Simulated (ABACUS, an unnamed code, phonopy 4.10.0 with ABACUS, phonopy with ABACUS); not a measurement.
# H (I4/mmm): converging finite-displacement phonons, part 2 of 3

Wanted: convergence of finite-displacement phonons of H (I4/mmm).

ABACUS 3.10.1; DFT LDA, scalar-relativistic, plane waves, PseudoDojo norm-conserving pseudopotentials (first level; the others are named where they enter).

So far, highest optical zone-centre mode (no LO-TO term) (cm⁻¹): step 6 (force constants by phonopy, cutoff 25 Ry) 3845.

## 9. From forces to phonons, cutoff 37 Ry

Contents of phonons.py:

```python
import numpy as np
import phonopy

ph = phonopy.load('phonopy_disp.yaml', produce_fc=False, is_nac=False)
f = np.load('forces.npy')
ph.forces = f - f.mean(axis=1, keepdims=True)
ph.produce_force_constants()
ph.symmetrize_force_constants()
ph.run_qpoints([[0, 0, 0]])
print('THz', np.round(ph.qpoints.frequencies[0], 3))
ph.set_irreps([0, 0, 0], degeneracy_tolerance=0.05)
ph.show_irreps()
```

Started as:

```sh
$ python phonons.py
```

The log of the run:

```text
THz [ -0.     -0.      0.      3.927   3.927 122.025]

-------------------------------
  Irreducible representations
-------------------------------
q-point: [0. 0. 0.]
Point group: 4/mmm
Point group at q-point: 4/mmm

Original rotation matrices:

     1         2         3         4         5         6
 --------  --------  --------  --------  --------  --------
  1  0  0  -1  0  0   0  1  0   0 -1  0   0  1 -1   0 -1  1
  0  1  0   0 -1  0   0  1 -1   0 -1  1   1  0 -1  -1  0  1
  0  0  1   0  0 -1  -1  1  0   1 -1  0   0  0 -1   0  0  1

     7         8         9        10        11        12
 --------  --------  --------  --------  --------  --------
[...]
13        14        15        16
 --------  --------  --------  --------
  0 -1  1   0  1 -1  -1  0  1   1  0 -1
  0 -1  0   0  1  0   0 -1  1   0  1 -1
  1 -1  0  -1  1  0   0  0  1   0  0 -1

Transformation matrix:

-0.500  0.500  0.500
 0.500 -0.500  0.500
 0.500  0.500 -0.500

Rotation matrices after transformation matrix:

     E         i        C4        S4        C2        sgh
 --------  --------  --------  --------  --------  --------
[...]
C4        S4        C2'       sgv      C2''       sgd
 --------  --------  --------  --------  --------  --------
[...]
-1  0  0   1  0  0   0 -1  0   0  1  0  -1  0  0   1  0  0
  0  0  1   0  0 -1   0  0 -1   0  0  1   0  0 -1   0  0  1

    C2'       sgv      C2''       sgd
 --------  --------  --------  --------
 -1  0  0   1  0  0   0  1  0   0 -1  0
  0  1  0   0 -1  0   1  0  0  -1  0  0
  0  0 -1   0  0  1   0  0 -1   0  0  1

Character table:

  1 (  -0.000): Not found. Try adjusting tolerance value in IRREPS.
    ( 3,   0.0) ( 3, 180.0) ( 1,   0.0) ( 1, 180.0) ( 1, 180.0) ( 1,   0.0)
    ( 1,   0.0) ( 1, 180.0) ( 1, 180.0) ( 1,   0.0) ( 1, 180.0) ( 1,   0.0)
    ( 1, 180.0) ( 1,   0.0) ( 1, 180.0) ( 1,   0.0)

  4 (   3.927): Eg
    ( 2,   0.0) ( 2,   0.0) ( 0,   0.0) ( 0,   0.0) ( 2, 180.0) ( 2, 180.0)
    ( 0,   0.0) ( 0,   0.0) ( 0,   0.0) ( 0,   0.0) ( 0,   0.0) ( 0,   0.0)
    ( 0,   0.0) ( 0,   0.0) ( 0,   0.0) ( 0,   0.0)

  6 ( 122.025): A1g
    ( 1,   0.0) ( 1,   0.0) ( 1,   0.0) ( 1,   0.0) ( 1,   0.0) ( 1,   0.0)
    ( 1,   0.0) ( 1,   0.0) ( 1,   0.0) ( 1,   0.0) ( 1,   0.0) ( 1,   0.0)
    ( 1,   0.0) ( 1,   0.0) ( 1,   0.0) ( 1,   0.0)
```

The highest optical mode goes from 3845 cm⁻¹ in the first run to 4070 cm⁻¹ in the same cell.

## 10. The two compared: ABACUS LDA PseudoDojo 25 and ABACUS LDA PseudoDojo 37

Modes are matched by rank at each shared wavevector, so modes of unlike symmetry can be paired where their order differs.

Numbers from this step:

* root-mean-square difference: 130.8 cm⁻¹
* largest difference: 225.5 cm⁻¹

Mode numbers are those of the first run; the acoustic modes at Γ are left out. Frequencies side by side, by row:

```
q (reciprocal lattice)  mode  ABACUS LDA PseudoDojo 25 (cm⁻¹)  ABACUS LDA PseudoDojo 37 (cm⁻¹)
                 0 0 0     4                            146.8                              131
                 0 0 0     5                            146.8                              131
                 0 0 0     6                             3845                             4070
```

The largest difference on the solved modes is 225.5 cm⁻¹, 5.9 % of the first level's highest frequency, between 3845 and 4070 cm⁻¹ as paired by rank.

## 11. Atoms to rest in the given cell, ABACUS LDA

The cell is kept, and the atoms are brought to rest at this level, so that the force constants belong to its own geometry. 

Contents of relax.py:

```python
import os
import numpy as np
from ase.io import read, write
import re
import subprocess
from ase.calculators.calculator import Calculator, all_changes
from ase.data import atomic_masses, atomic_numbers
from ase.units import Bohr, GPa
from ase.constraints import FixSymmetry
from ase.optimize import BFGS

INPUT = """INPUT_PARAMETERS
calculation scf
basis_type pw
dft_functional lda
ecutwfc 50.0
pseudo_dir ../pseudo
smearing_method gauss
smearing_sigma 0.002
scf_thr 1e-10
scf_nmax 200
mixing_type broyden
mixing_beta 0.5
symmetry 1
cal_force 1
cal_stress 0
"""
KPT = "K_POINTS\n0\nGamma\n8 8 8 0 0 0\n"


class Abacus(Calculator):
    implemented_properties = ['energy', 'free_energy', 'forces', 'stress']

    def calculate(self, atoms=None, properties=None, system_changes=all_changes):
        super().calculate(atoms, properties, system_changes)
        a, d = self.atoms, self.directory
        elements = list(dict.fromkeys(a.symbols))
        stru = 'ATOMIC_SPECIES\n' + ''.join(f'{e} {atomic_masses[atomic_numbers[e]]:.4f} {e}.upf\n' for e in elements)
        stru += f'\nLATTICE_CONSTANT\n{1 / Bohr:.10f}\n\nLATTICE_VECTORS\n' + ''.join('%.10f %.10f %.10f\n' % tuple(v) for v in a.cell)
        stru += '\nATOMIC_POSITIONS\nDirect\n'
        for e in elements:
            x = a.get_scaled_positions(wrap=False)[a.symbols == e]
            stru += f'\n{e}\n0.0\n{len(x)}\n' + ''.join('%.10f %.10f %.10f 1 1 1\n' % tuple(v) for v in x)
        os.makedirs(d, exist_ok=True)
        for name, text in (('INPUT', INPUT), ('KPT', KPT), ('STRU', stru)):
            open(f'{d}/{name}', 'w').write(text)
        subprocess.run('abacus > abacus.out', shell=True, cwd=d, check=True)
        log = open(f'{d}/OUT.ABACUS/running_scf.log').read()
        if 'convergence has not been achieved' in log:
            raise RuntimeError('SCF not converged')
        rows = lambda head, n, k: np.array([l.split()[-3:] for l in log.split(head)[-1].split('\n') if len(l.split()) == k and re.search(r'\d\.\d', l)][:n], float)
        self.results['energy'] = self.results['free_energy'] = float(re.findall(r'!FINAL_ETOT_IS\s+(\S+)', log)[-1])
        self.results['forces'] = rows('TOTAL-FORCE (eV/Angstrom)', len(a), 4)
        if 'TOTAL-STRESS' in log:
            self.results['stress'] = -rows('TOTAL-STRESS (KBAR)', 3, 3).flat[[0, 4, 8, 5, 2, 1]] * 0.1 * GPa


def calculator(label):
    return Abacus(directory=label)

atoms = read('POSCAR')
atoms.set_constraint(FixSymmetry(atoms, symprec=1e-3))
atoms.calc = calculator('relax')
opt = BFGS(atoms, trajectory='relax.traj')
if not opt.run(fmax=0.002, steps=80):
    raise RuntimeError('relaxation not converged')
print('cell', atoms.cell.cellpar().round(4), 'volume per atom', round(atoms.get_volume() / len(atoms), 4))
```

Contents of POSCAR:

```
H 
 1.0000000000000000
    -1.6915344999999999    1.6915345000000002    2.0584739999999999
     1.6915344999999995   -1.6915345000000006    2.0584739999999995
     1.6915344999999993    1.6915344999999997   -2.0584739999999999
 H  
   2
Direct
  0.9045865000000000  0.9045865000000000  0.0000000000000000
  0.0954135000000000  0.0954135000000000 -0.0000000000000000
```

Started as:

```sh
$ OMP_NUM_THREADS=2 python relax.py
```

The log of the run:

```text
Info: Local MPI proc number: 1,OpenMP thread number: 2,Total thread number: 2,Local thread limit: 80
Info: Local MPI proc number: 1,OpenMP thread number: 2,Total thread number: 2,Local thread limit: 80
Info: Local MPI proc number: 1,OpenMP thread number: 2,Total thread number: 2,Local thread limit: 80
Info: Local MPI proc number: 1,OpenMP thread number: 2,Total thread number: 2,Local thread limit: 80
      [clock times left out]
Step          Energy          fmax
BFGS:    0      -31.026742        0.447737
BFGS:    1      -31.030047        0.068209
BFGS:    2      -31.030122        0.003235
BFGS:    3      -31.030122        0.000022
cell [  3.1559   3.1559   3.1559 115.1784 115.1784  98.5762] volume per atom 11.7798
```

Step by step:

```csv
step,energy less that of the first step (eV),largest force (eV/Å)
1,0.0000,0.4477
2,-0.0033,0.0682
3,-0.0034,0.0032
4,-0.0034,0.0000
```

The relaxed structure:

```xyz
2
Lattice="-1.6915 1.6915 2.0585 1.6915 -1.6915 2.0585 1.6915 1.6915 -2.0585" Properties=species:S:1:pos:R:3 pbc="T T T"
H     0.0000    0.0000    3.7316
H     0.0000    0.0000    0.3853
```

The free energy falls by 1.7 meV an atom, and the optimiser's largest gradient ends at 2.2e-5 eV/Å.

## 12. Displaced cells, cutoff 50 Ry

Contents of forces.py:

```python
import os
import numpy as np
from ase.io import read, write
import re
import subprocess
from ase.calculators.calculator import Calculator, all_changes
from ase.data import atomic_masses, atomic_numbers
from ase.units import Bohr, GPa
from glob import glob

INPUT = """INPUT_PARAMETERS
calculation scf
basis_type pw
dft_functional lda
ecutwfc 50.0
pseudo_dir ../pseudo
smearing_method gauss
smearing_sigma 0.002
scf_thr 1e-10
scf_nmax 200
mixing_type broyden
mixing_beta 0.5
symmetry 1
cal_force 1
cal_stress 0
"""
KPT = "K_POINTS\n0\nGamma\n8 8 8 0 0 0\n"


class Abacus(Calculator):
    implemented_properties = ['energy', 'free_energy', 'forces', 'stress']

    def calculate(self, atoms=None, properties=None, system_changes=all_changes):
        super().calculate(atoms, properties, system_changes)
        a, d = self.atoms, self.directory
        elements = list(dict.fromkeys(a.symbols))
        stru = 'ATOMIC_SPECIES\n' + ''.join(f'{e} {atomic_masses[atomic_numbers[e]]:.4f} {e}.upf\n' for e in elements)
        stru += f'\nLATTICE_CONSTANT\n{1 / Bohr:.10f}\n\nLATTICE_VECTORS\n' + ''.join('%.10f %.10f %.10f\n' % tuple(v) for v in a.cell)
        stru += '\nATOMIC_POSITIONS\nDirect\n'
        for e in elements:
            x = a.get_scaled_positions(wrap=False)[a.symbols == e]
            stru += f'\n{e}\n0.0\n{len(x)}\n' + ''.join('%.10f %.10f %.10f 1 1 1\n' % tuple(v) for v in x)
        os.makedirs(d, exist_ok=True)
        for name, text in (('INPUT', INPUT), ('KPT', KPT), ('STRU', stru)):
            open(f'{d}/{name}', 'w').write(text)
        subprocess.run('abacus > abacus.out', shell=True, cwd=d, check=True)
        log = open(f'{d}/OUT.ABACUS/running_scf.log').read()
        if 'convergence has not been achieved' in log:
            raise RuntimeError('SCF not converged')
        rows = lambda head, n, k: np.array([l.split()[-3:] for l in log.split(head)[-1].split('\n') if len(l.split()) == k and re.search(r'\d\.\d', l)][:n], float)
        self.results['energy'] = self.results['free_energy'] = float(re.findall(r'!FINAL_ETOT_IS\s+(\S+)', log)[-1])
        self.results['forces'] = rows('TOTAL-FORCE (eV/Angstrom)', len(a), 4)
        if 'TOTAL-STRESS' in log:
            self.results['stress'] = -rows('TOTAL-STRESS (KBAR)', 3, 3).flat[[0, 4, 8, 5, 2, 1]] * 0.1 * GPa


def calculator(label):
    return Abacus(directory=label)

forces = []
for name in sorted(glob('POSCAR-*')):
    atoms = read(name, format='vasp')
    atoms.calc = calculator(name.replace('POSCAR', 'disp'))
    forces.append(atoms.get_forces())
    print(name, 'energy', round(atoms.get_potential_energy(), 6), 'eV  largest force', round(float(abs(forces[-1]).max()), 5), 'eV/A', flush=True)
np.save('forces.npy', np.array(forces))
```

Edit POSCAR of step 11 so:

```diff
@@ -8,3 +8,3 @@
 Direct
-  0.9045865000000000  0.9045865000000000  0.0000000000000000
-  0.0954135000000000  0.0954135000000000 -0.0000000000000000
+  0.9064067000000000  0.9064067000000000  0.0000000000000000
+  0.0935933000000000  0.0935933000000000 -0.0000000000000000
```

Contents of displace.py:

```python
import phonopy
from phonopy.interface.calculator import read_crystal_structure, write_supercells_with_displacements

cell, info = read_crystal_structure('POSCAR', interface_mode='vasp')
ph = phonopy.Phonopy(cell, supercell_matrix=[1, 1, 1], primitive_matrix='P')
ph.generate_displacements(distance=0.02)
write_supercells_with_displacements('vasp', ph.supercell, ph.supercells_with_displacements)
ph.save('phonopy_disp.yaml')
print(len(ph.supercells_with_displacements), 'displaced supercells of', len(ph.supercell), 'atoms')
```

Started as:

```sh
$ python displace.py
$ OMP_NUM_THREADS=2 python forces.py
```

The log of the run:

```text
Info: Local MPI proc number: 1,OpenMP thread number: 2,Total thread number: 2,Local thread limit: 80
POSCAR-001 energy -31.027445 eV  largest force 0.41961 eV/A
Info: Local MPI proc number: 1,OpenMP thread number: 2,Total thread number: 2,Local thread limit: 80
POSCAR-002 energy -31.027494 eV  largest force 0.3962 eV/A
```

The largest force components lie between 0.40 and 0.42 eV/Å.

## 13. From forces to phonons, cutoff 50 Ry

phonons.py is that of step 9.

Started as:

```sh
$ python phonons.py
```

The log of the run:

```text
THz [ -0.     -0.      0.      3.647   3.647 123.141]

-------------------------------
  Irreducible representations
-------------------------------
q-point: [0. 0. 0.]
Point group: 4/mmm
Point group at q-point: 4/mmm

Original rotation matrices:

     1         2         3         4         5         6
 --------  --------  --------  --------  --------  --------
  1  0  0  -1  0  0   0  1  0   0 -1  0   0  1 -1   0 -1  1
  0  1  0   0 -1  0   0  1 -1   0 -1  1   1  0 -1  -1  0  1
  0  0  1   0  0 -1  -1  1  0   1 -1  0   0  0 -1   0  0  1

     7         8         9        10        11        12
 --------  --------  --------  --------  --------  --------
[...]
13        14        15        16
 --------  --------  --------  --------
  0 -1  1   0  1 -1  -1  0  1   1  0 -1
  0 -1  0   0  1  0   0 -1  1   0  1 -1
  1 -1  0  -1  1  0   0  0  1   0  0 -1

Transformation matrix:

-0.500  0.500  0.500
 0.500 -0.500  0.500
 0.500  0.500 -0.500

Rotation matrices after transformation matrix:

     E         i        C4        S4        C2        sgh
 --------  --------  --------  --------  --------  --------
[...]
C4        S4        C2'       sgv      C2''       sgd
 --------  --------  --------  --------  --------  --------
[...]
-1  0  0   1  0  0   0 -1  0   0  1  0  -1  0  0   1  0  0
  0  0  1   0  0 -1   0  0 -1   0  0  1   0  0 -1   0  0  1

    C2'       sgv      C2''       sgd
 --------  --------  --------  --------
 -1  0  0   1  0  0   0  1  0   0 -1  0
  0  1  0   0 -1  0   1  0  0  -1  0  0
  0  0 -1   0  0  1   0  0 -1   0  0  1

Character table:

  1 (  -0.000): Not found. Try adjusting tolerance value in IRREPS.
    ( 3,   0.0) ( 3, 180.0) ( 1,   0.0) ( 1, 180.0) ( 1, 180.0) ( 1,   0.0)
    ( 1,   0.0) ( 1, 180.0) ( 1, 180.0) ( 1,   0.0) ( 1, 180.0) ( 1,   0.0)
    ( 1, 180.0) ( 1,   0.0) ( 1, 180.0) ( 1,   0.0)

  4 (   3.647): Eg
    ( 2,   0.0) ( 2,   0.0) ( 0,   0.0) ( 0,   0.0) ( 2, 180.0) ( 2, 180.0)
    ( 0,   0.0) ( 0,   0.0) ( 0,   0.0) ( 0,   0.0) ( 0,   0.0) ( 0,   0.0)
    ( 0,   0.0) ( 0,   0.0) ( 0,   0.0) ( 0,   0.0)

  6 ( 123.141): A1g
    ( 1,   0.0) ( 1,   0.0) ( 1,   0.0) ( 1,   0.0) ( 1,   0.0) ( 1,   0.0)
    ( 1,   0.0) ( 1,   0.0) ( 1,   0.0) ( 1,   0.0) ( 1,   0.0) ( 1,   0.0)
    ( 1,   0.0) ( 1,   0.0) ( 1,   0.0) ( 1,   0.0)
```

The highest optical mode goes from 3845 cm⁻¹ in the first run to 4108 cm⁻¹ in the same cell.

## 14. Side by side: ABACUS LDA PseudoDojo 25 and ABACUS LDA PseudoDojo 50

Modes are paired by rank here, not by symmetry.

Worked out from the results:

| Property | Result |
| --- | --- |
| root-mean-square difference | 153.1 cm⁻¹ |
| largest difference | 262.8 cm⁻¹ |

Mode numbers are those of the first run; the acoustic modes at Γ are left out. Frequencies side by side, by row:

| q (reciprocal lattice) | mode | ABACUS LDA PseudoDojo 25 (cm⁻¹) | ABACUS LDA PseudoDojo 50 (cm⁻¹) |
| --- | --- | --- | --- |
| 0 0 0 | 4 | 146.8 | 121.7 |
| 0 0 0 | 5 | 146.8 | 121.7 |
| 0 0 0 | 6 | 3845 | 4108 |

The largest difference on the solved modes is 262.8 cm⁻¹, 6.8 % of the first level's highest frequency, between 3845 and 4108 cm⁻¹ as paired by rank.

## 15. Atoms to rest in the given cell, ABACUS LDA

The cell is kept, and the atoms are brought to rest at this level, so that the force constants belong to its own geometry. 

Edit relax.py of step 11 so:

```diff
@@ -15,3 +15,3 @@
 dft_functional lda
-ecutwfc 50.0
+ecutwfc 62.0
 pseudo_dir ../pseudo
```

Edit POSCAR of step 12 so:

```diff
@@ -8,3 +8,3 @@
 Direct
-  0.9064067000000000  0.9064067000000000  0.0000000000000000
-  0.0935933000000000  0.0935933000000000 -0.0000000000000000
+  0.9045865000000000  0.9045865000000000  0.0000000000000000
+  0.0954135000000000  0.0954135000000000 -0.0000000000000000
```

Started as:

```sh
$ OMP_NUM_THREADS=2 python relax.py
```

The log of the run:

```text
Info: Local MPI proc number: 1,OpenMP thread number: 2,Total thread number: 2,Local thread limit: 80
Info: Local MPI proc number: 1,OpenMP thread number: 2,Total thread number: 2,Local thread limit: 80
Info: Local MPI proc number: 1,OpenMP thread number: 2,Total thread number: 2,Local thread limit: 80
Info: Local MPI proc number: 1,OpenMP thread number: 2,Total thread number: 2,Local thread limit: 80
      [clock times left out]
Step          Energy          fmax
BFGS:    0      -31.040657        0.469344
BFGS:    1      -31.044315        0.075055
BFGS:    2      -31.044406        0.003807
BFGS:    3      -31.044406        0.000029
cell [  3.1559   3.1559   3.1559 115.1784 115.1784  98.5762] volume per atom 11.7798
```

Hardware: 2 threads.

The steps of the relaxation:

```
step  energy less that of the first step (eV)  largest force (eV/Å)
   1                                   0.0000                0.4693
   2                                  -0.0037                0.0751
   3                                  -0.0037                0.0038
   4                                  -0.0037                0.0000
```

The relaxed structure:

```xyz
2
Lattice="-1.6915 1.6915 2.0585 1.6915 -1.6915 2.0585 1.6915 1.6915 -2.0585" Properties=species:S:1:pos:R:3 pbc="T T T"
H     0.0000    0.0000    3.7321
H     0.0000    0.0000    0.3849
```

The free energy falls by 1.9 meV an atom, and the optimiser's largest gradient ends at 2.9e-5 eV/Å.

(Part 2 of 3 ends here.)

[Host names and launcher messages were left out of these logs when they were recorded.]

[Logs are printed without paths, hosts, clocks, repeated set-up lines and the standing remarks that a program may print on its own settings, such as how far it seeks lower states.]

[Hosts, paths, dates, database ids (printed as entryN), source tags and the programs' standing remarks are cut or masked in the printed files.]
